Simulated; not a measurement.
# Cost against accuracy in the optics of NiI2 (model structure)

Aim: to see which settings the spectrum of NiI2 (model structure) depends on, and what each costs. The cell was made here by substitution or stacking, whether or not such a phase is known.

Calculated with an electronic-structure code; DFT, PBE+U, plane-wave PAW, default files, scalar-relativistic, independent-particle optical response without local fields.

## (1) The structure

The cell holds 3 atoms: 2 I and 1 Ni. Its edges and angles: a = 3.989 Å, b = 3.989 Å, c = 30.429 Å, α = 90.0°, β = 90.0°, γ = 120.0°. All Mg replaced by Ni in a single layer of MgI2. Vacuum lies along c. The height across the vacuum is the one that the program set for its solve, not the one typed.

Structure file:

```cif
data_structure
_symmetry_space_group_name_H-M 'P 1'
_symmetry_Int_Tables_number 1
_cell_length_a 3.9888
_cell_length_b 3.9888
_cell_length_c 30.4288
_cell_angle_alpha 90.000
_cell_angle_beta 90.000
_cell_angle_gamma 120.000
_cell_volume 419.28
loop_
_atom_site_label
_atom_site_type_symbol
_atom_site_fract_x
_atom_site_fract_y
_atom_site_fract_z
_atom_site_occupancy
I1 I 0.00000 0.00000 0.37390 1
I2 I 0.66667 0.33333 0.26497 1
Ni3 Ni 0.33333 0.66667 0.31943 1
```

## (2) Relaxation

The structure was built or cut out here, so it is relaxed before any spectrum is computed.

This step: DFT, PBE+U, plane-wave PAW, default files, scalar-relativistic, relaxation.

input.yaml reads:

```yaml
crystal:
  lattice:
    - [3.98882578, 0.0, 0.0]
    - [-1.99441289, 3.45442445, 0.0]
    - [0.0, 0.0, 19.44]
  atoms:
    - { symbol: I, position: [0.0, 0.0, 0.58524657] }
    - { symbol: I, position: [0.66666667, 0.33333333, 0.41475343] }
    - { symbol: Ni, position: [0.33333333, 0.66666667, 0.5], spin: 1.0 }
  periodic: [true, true, false]
magnetization:
  spin_polarized: true
kpoints:
  mp_grid: { grid: [8, 8, 1] }
scf:
  occupations: { method: fermi_dirac, width: 0.05 }
hamiltonian:
  xc: pbe
  pseudopotentials: { kind: paw }
  hubbard: [{ species: Ni, l: d, u_eff: 6.2 }]
output:
  forces: true
  stress: true
relax:
  f_tol: 0.02
  max_steps: 50
  cell: {}
```

Launch:

```console
dft run input.yaml --threads 4 --pin off --max-ram 8192MiB --backend cpu --events-out ev --progress --plain --runs-dir out
```

Numbers of over 12 decimals in the logs are rounded to 6 here.

The log of the run:

```text
[...]
F+E_penalty+E_count = -20864.41216160 eV   max|allowed force component| = 5.980e-4 eV/Å   (the final SCF, on the basis selected at the relaxed cell)
  cell:  # Å, volume = 424.5914 Å³
    - [4.014007, 0.0, 0]
    - [-2.007003, 3.476232, 0]
    - [0, 0, 30.4287732832]
  atoms:
    - { symbol: I, position: [0, 0, 0.370897] }
    - { symbol: I, position: [0.666667, 0.333333, 0.267972] }
    - { symbol: Ni, position: [0.333333, 0.666667, 0.319435] }
[key lines of the parts left out:]
SCF converged after 12 iterations
Magnetization: 2.0000 μB (27.0000 up, 25.0000 down)
Free energy (F): -20864.412162 eV
Fermi energy:    -5.177084 eV
P = ½ c Tr σ = 0.0058 N/m
```

Elapsed: 64 s, on 4 threads of Arm Neoverse V2, shared host; peak memory 1.6 GiB.

With the open boundary the program solves in a cell lengthened to 30.4 Å along the normal; volumes below are of that cell.

The steps of the relaxation:

```csv
step,energy less that of the first step (eV),largest force component (eV/Å),volume (Å³)
1,0.0000,0.4610,419.28
2,0.0032,0.5300,430.30
3,-0.0407,0.0284,420.92
4,-0.0414,0.0007,422.65
5,-0.0415,0.0005,424.59
6*,-0.0417,0.0006,424.59
6*,-0.0417,0.0006,424.59
```

Relaxation steps marked * repeat the geometry before them on a plane-wave basis chosen anew for their cell, so energy and pressure can jump there. Relaxation step 2 was tried and not accepted.

```csv
cell as run,before,after,change
a (Å),3.989,4.014,+0.6 %
b (Å),3.989,4.014,+0.6 %
```

The atoms that moved most (Å, along periodic axes as changes of fractional coordinates times the final cell, across vacuum about the mean position):

```csv
atom,dx,dy,dz,length
I1,0.000,0.000,-0.091,0.091
I2,0.000,0.000,0.091,0.091
```

The relaxed structure:

```
I Ni
1.0
     4.01401    0.00000    0.00000
    -2.00700    3.47623    0.00000
     0.00000    0.00000   30.42877
I Ni
2 1
Direct
  0.00000 0.00000 0.37090
  0.66667 0.33333 0.26797
  0.33333 0.66667 0.31943
```

The relaxation ends with a largest force component of 6.0e-4 eV/Å.

## (3) Spectrum

With the density converged, the vertical transitions are summed over the zone.

This step: DFT, PBE+U, plane-wave PAW, default files, scalar-relativistic, independent-particle optical response without local fields.

input.yaml, the sections that differ from step 2:

```yaml
crystal:
  lattice:
    - [4.0140065035, 0.0, 0.0]
    - [-2.0070032518, 3.476231603, 0.0]
    - [0.0, 0.0, 18.13]
  atoms:
    - { symbol: I, position: [0.0, 0.0, 0.5863732635] }
    - { symbol: I, position: [0.6666666667, 0.3333333333, 0.4136267365] }
    - { symbol: Ni, position: [0.3333333333, 0.6666666667, 0.5], spin: 1.0 }
scf:
  occupations: { method: gaussian, width: 0.02 }
output:
  optics:
    e_range: [0, 10]
    de: 0.05
    sigma: 0.1
    nscf_kmesh: { grid: [15, 15, 1] }
    bands: { spectra_wanted_up_to: 10 }
# magnetization, kpoints, hamiltonian: as in step 2
# relax: removed
```

The log of the run:

```text
[...]
Crystal: 3 atoms, lattice volume = 252.979 Å³
Basis set: ecut = 420 eV, 4945 PW (Γ)
Bands: 32, of which v1, the nominal top of the filled ones, is band 26 counted from 1 (25 counted from 0)
[...]
k-points: 10 of 64
[...]
SCF 1 converged in 27 iterations: F = -20864.412209 eV  dr2 = 1.93e-12
[...]
k-points: 21 of 64
[...]
SCF 2 converged in 4 iterations: F = -20864.412209 eV  dr2 = 3.93e-8
[...]
SCF converged after 27 iterations
Magnetization: 2.0000 μB (27.0000 up, 25.0000 down)
[...]
Free energy (F): -20864.412209 eV
[...]
Fermi energy:    -0.469126 eV
[...]
(head of the table of spectra)
# eps_inf(xx yy zz) = 3.144376 3.144376 2.669179
# eps_inf_bands = all
# eps_inf_summed_bands(xx yy zz) = 3.085716 3.085716 2.611077
# eps_inf_completed(xx yy zz) = 3.144376 3.144376 2.669179
# k_sum = mesh_cells
# eps2_relative_error = 0.0008
# eps_inf_relative_error = 0.0040
# f_sum_n_eff(xx yy zz) = 18.286257 18.286257 18.314497 of n_electrons = 52.000000
# f_sum_n_eff_momentum_only(xx yy zz) = 13.462374 13.462374 13.438746
# n_bands = 54
# n_bands_set_by = photon_energy
# valid_up_to_ev = 14.920189
# evaluated_top_ev = 122.050000
# all_electron_strengths = true
# band_completion = completed
# lanczos_steps = 10
# wanted_up_to_ev = 10.000000
# change_inside_cells = 0.0011 (estimated)
```

Wall time 75 s (4 threads); peak memory 1.6 GiB; 4.8 min of CPU time.

Read-outs, printed or worked out from the files:

* magnetization: 2 μB
* absolute magnetization: 2.059 μB
* site moments: 0.1393, 0.1393, 1.562 μB
* static polarisability along x: 3.094 Å
* onset (0.5 % absorbance, or the direct gap if higher): 2.013 eV
* strongest absorbance peak: 6.752 eV
* peak absorbance: 19.92 %
* least direct gap on the mesh: 2.013 eV
* bands summed: 54
* spectra valid up to: 14.92 eV
* program's estimate of the k-sum error in Im epsilon: 0.08 %
* electrons in the f-sum: 18.29

The absorbance of the free sheet, E ∥ x or y has structure finer than the step of the table below, so its rows give means over 0.25 eV, whole bins alone (the curve runs from 0 to 10 eV). Peaks (eV: height): 2.400: 5.34, 5.150: 15.8, 5.750: 15.3, 6.750: 19.9, 8.150: 14.9.

The absorbance of the free sheet, E ∥ x or y by photon energy; means over each step:

```csv
photon energy (eV),"absorbance of the free sheet, E ∥ x or y (%)"
1.50,0
1.75,0.0161
2.00,1.24
2.25,3.39
2.50,4.87
2.75,3.43
3.00,2.74
3.25,2.95
3.50,4.36
3.75,3.77
4.00,2.22
4.25,3.30
4.50,4.19
4.75,8.10
5.00,14.5
5.25,14.9
5.50,11.4
5.75,14.0
6.00,11.6
6.25,11.7
6.50,14.9
6.75,18.8
7.00,15.4
7.25,12.7
7.50,11.8
7.75,12.9
8.00,14.5
8.25,14.4
8.50,13.9
8.75,13.6
9.00,11.7
9.25,11.2
9.50,11.6
9.75,8.74
```

## (4) Open boundary along the normal

Images of the sheet along the normal can still act on each other, so their distance or their coupling is changed.

input.yaml, as its differences from that of step 3:

```diff
@@ -9,2 +9,3 @@
     - { symbol: Ni, position: [0.3333333333, 0.6666666667, 0.5], spin: 1.0 }
+  periodic: [true, true, false]
 magnetization:
```

The log of the run:

```text
[...]
Crystal: 3 atoms, lattice volume = 419.499 Å³
Basis set: ecut = 420 eV, 8249 PW (Γ)
Bands: 32, of which v1, the nominal top of the filled ones, is band 26 counted from 1 (25 counted from 0)
[...]
k-points: 10 of 64
[...]
SCF 1 converged in 22 iterations: F = -20864.412166 eV  dr2 = 3.69e-12
[...]
k-points: 21 of 64
[...]
SCF 2 converged in 4 iterations: F = -20864.412166 eV  dr2 = 1.37e-8
[...]
SCF converged after 22 iterations
Magnetization: 2.0000 μB (27.0000 up, 25.0000 down)
[...]
Free energy (F): -20864.412166 eV
[...]
Fermi energy:    -5.164357 eV
[...]
(head of the table of spectra)
# eps_inf(xx yy zz) = 2.293158 2.293158 2.006484
# eps_inf_bands = all
# eps_inf_summed_bands(xx yy zz) = 2.257233 2.257233 1.971063
# eps_inf_completed(xx yy zz) = 2.293158 2.293158 2.006484
# k_sum = mesh_cells
# eps2_relative_error = 0.0008
# eps_inf_relative_error = 0.0041
# f_sum_n_eff(xx yy zz) = 18.224054 18.224054 18.256900 of n_electrons = 52.000000
# f_sum_n_eff_momentum_only(xx yy zz) = 13.425253 13.425253 13.409692
# n_bands = 60
# n_bands_set_by = photon_energy
# valid_up_to_ev = 14.947731
# evaluated_top_ev = 122.700000
# all_electron_strengths = true
# band_completion = completed
# lanczos_steps = 10
# wanted_up_to_ev = 10.000000
# change_inside_cells = 0.0010 (estimated)
```

Elapsed: 2.2 min, on 4 threads; peak memory 2.3 GiB.

Numbers from this step:

- absolute magnetization: 2.064 μB
- strongest absorbance peak: 6.753 eV
- peak absorbance: 20.13 %
- bands summed: 60
- spectra valid up to: 14.95 eV
- electrons in the f-sum: 18.22

The absorbance of the free sheet has structure finer than the step of the table below, so its rows give means over 0.5 eV, whole bins alone (the curve runs from 0 to 10 eV). Peaks (eV: height): base run 2.40: 5.34, 5.15: 15.8, 5.75: 15.3, 6.75: 19.9, 8.15: 14.9; open boundary along the normal 2.40: 5.34, 5.15: 15.8, 5.75: 15.2, 6.75: 20.1, 8.00: 14.6.

The runs together. Table of absorbance of the free sheet by photon energy; means over each step:

```csv
photon energy (eV),base run (%),open boundary along the normal (%)
1.5,0,0
2.0,1.24,1.24
2.5,4.49,4.49
3.0,2.76,2.76
3.5,4.10,4.10
4.0,2.62,2.61
4.5,4.57,4.57
5.0,13.7,13.7
5.5,12.7,12.7
6.0,12.1,12.1
6.5,15.3,15.2
7.0,15.7,15.8
7.5,12.0,12.0
8.0,14.4,14.1
8.5,14.0,14.1
9.0,11.9,11.8
9.5,11.1,11.0
```

The static polarisability stays at 3.09 Å, the least direct gap stays at 2.01 eV, the onset stays at 2.01 eV and the strongest peak stays at 6.75 eV, at 1.7 times the base run's time.

## (5) Uniaxial strain, x +6.0 %

How does the response follow a deformation of the cell?

input.yaml, the sections that differ from step 4:

```yaml
crystal:
  lattice:
    - [4.2548468937, 0.0, 0.0]
    - [-2.1274234469, 3.476231603, 0.0]
    - [0.0, 0.0, 18.13]
  atoms:
    - { symbol: I, position: [0.0, 0.0, 0.5863732635] }
    - { symbol: I, position: [0.6666666667, 0.3333333333, 0.4136267365] }
    - { symbol: Ni, position: [0.3333333333, 0.6666666667, 0.5], spin: 1.0 }
output:
  optics:
    e_range: [0, 10]
    de: 0.05
    sigma: 0.1
    nscf_kmesh: { grid: [14, 14, 1] }
    bands: { spectra_wanted_up_to: 10 }
# magnetization, kpoints, scf, hamiltonian: as in step 4
```

The log of the run:

```text
[...]
Crystal: 3 atoms, lattice volume = 268.158 Å³
Basis set: ecut = 420 eV, 5237 PW (Γ)
Bands: 32, of which v1, the nominal top of the filled ones, is band 26 counted from 1 (25 counted from 0)
[...]
k-points: 21 of 64
[...]
SCF 1 converged in 31 iterations: F = -20864.354572 eV  dr2 = 3.40e-13
[...]
k-points: 34 of 64
[...]
SCF 2 converged in 4 iterations: F = -20864.354572 eV  dr2 = 4.93e-9
[...]
SCF converged after 31 iterations
Magnetization: 2.0000 μB (27.0000 up, 25.0000 down)
[...]
Free energy (F): -20864.354572 eV
[...]
Fermi energy:    -0.933487 eV
[...]
(head of the table of spectra)
# eps_inf(xx yy zz) = 3.074870 3.092882 2.605081
# eps_inf_bands = all
# eps_inf_summed_bands(xx yy zz) = 3.016886 3.035099 2.547855
# eps_inf_completed(xx yy zz) = 3.074870 3.092882 2.605081
# k_sum = mesh_cells
# eps2_relative_error = 0.0007
# eps_inf_relative_error = 0.0041
# f_sum_n_eff(xx yy zz) = 18.038227 18.038255 18.025298 of n_electrons = 52.000000
# f_sum_n_eff_momentum_only(xx yy zz) = 13.395636 13.407760 13.328152
# n_bands = 54
# n_bands_set_by = photon_energy
# valid_up_to_ev = 14.548855
# evaluated_top_ev = 122.000000
# all_electron_strengths = true
# band_completion = completed
# lanczos_steps = 10
# wanted_up_to_ev = 10.000000
# change_inside_cells = 0.0014 (estimated)
```

Run time: 2.6 min. Hardware: 4 threads; peak memory 2.9 GiB; 9.5 min of CPU time.

Read-outs, printed or worked out from the files:

* absolute magnetization: 2.056 μB
* site moments: 0.1295, 0.1295, 1.593 μB
* static polarisability along x: 2.993 Å
* onset (0.5 % absorbance, or the direct gap if higher): 1.905 eV
* strongest absorbance peak: 6.542 eV
* peak absorbance: 18.01 %
* least direct gap on the mesh: 1.881 eV
* bands summed: 54
* spectra valid up to: 14.55 eV
* program's estimate of the k-sum error in Im epsilon: 0.07 %
* electrons in the f-sum: 18.04

The atoms keep their fractional positions in the strained cell; they aren't relaxed.

The static polarisability goes from 3.09 to 2.99 Å, the least direct gap goes from 2.01 to 1.88 eV, the onset goes from 2.01 to 1.90 eV and the strongest peak goes from 6.75 to 6.54 eV, at 2.1 times the base run's time.

## (6) Runs side by side

Times are for 4 threads of Arm Neoverse V2, shared host. The runs compared:

```csv
no.,run,static polarisability along x (Å),least direct gap on the mesh (eV),"onset (0.5 % absorbance, or the direct gap if higher) (eV)",strongest absorbance peak (eV),time,memory (GiB)
1,spectrum,3.094,2.013,2.013,6.752,75 s,1.6
2,open boundary along the normal,3.094,2.013,2.013,6.753,2.2 min,2.3
3,"uniaxial strain, x +6.0 %",2.993,1.881,1.905,6.542,2.6 min,2.9
```

## (7) What came out

* static polarisability along x: 3.09 Å
* onset (0.5 % absorbance, or the direct gap if higher): 2.01 eV
* strongest absorbance peak: 6.75 eV
* peak absorbance: 19.9 %

In words: The static polarisability moves most in “uniaxial strain, x +6.0 %” (-3 %). It changes by under 1 % in “open boundary along the normal”. Lines 0.1 eV wide carry a tail of absorption under the direct gap, past the threshold already at 1.94 eV. Across the runs of step 6 the static polarisability along x runs from 2.99 Å (uniaxial strain, x +6.0 %) to 3.09 Å (spectrum), while the wall time spans a factor of 2.1. Excitons and phonon-assisted transitions are missing, and so are local fields. In the base run ε includes the program's bounded estimate of what the bands above those summed add. Spin-orbit coupling is left out although heavy atoms are present. The magnetic state comes from one start and need not be the lowest. In the base run the cell is 18.1 Å high, and the in-plane polarisability is (ε − 1) times that height over 4π; a run in another cell uses its own height. Besides steps told in other documents, this task had 1 step that ran out of time; those not told in a step above aren't shown.

[Logs are printed without paths, hosts, clocks, repeated set-up lines and the standing remarks that a program may print on its own settings, such as how far it seeks lower states.]

[Hosts, paths, dates, database ids (printed as entryN), source tags and the programs' standing remarks are cut or masked in the printed files.]
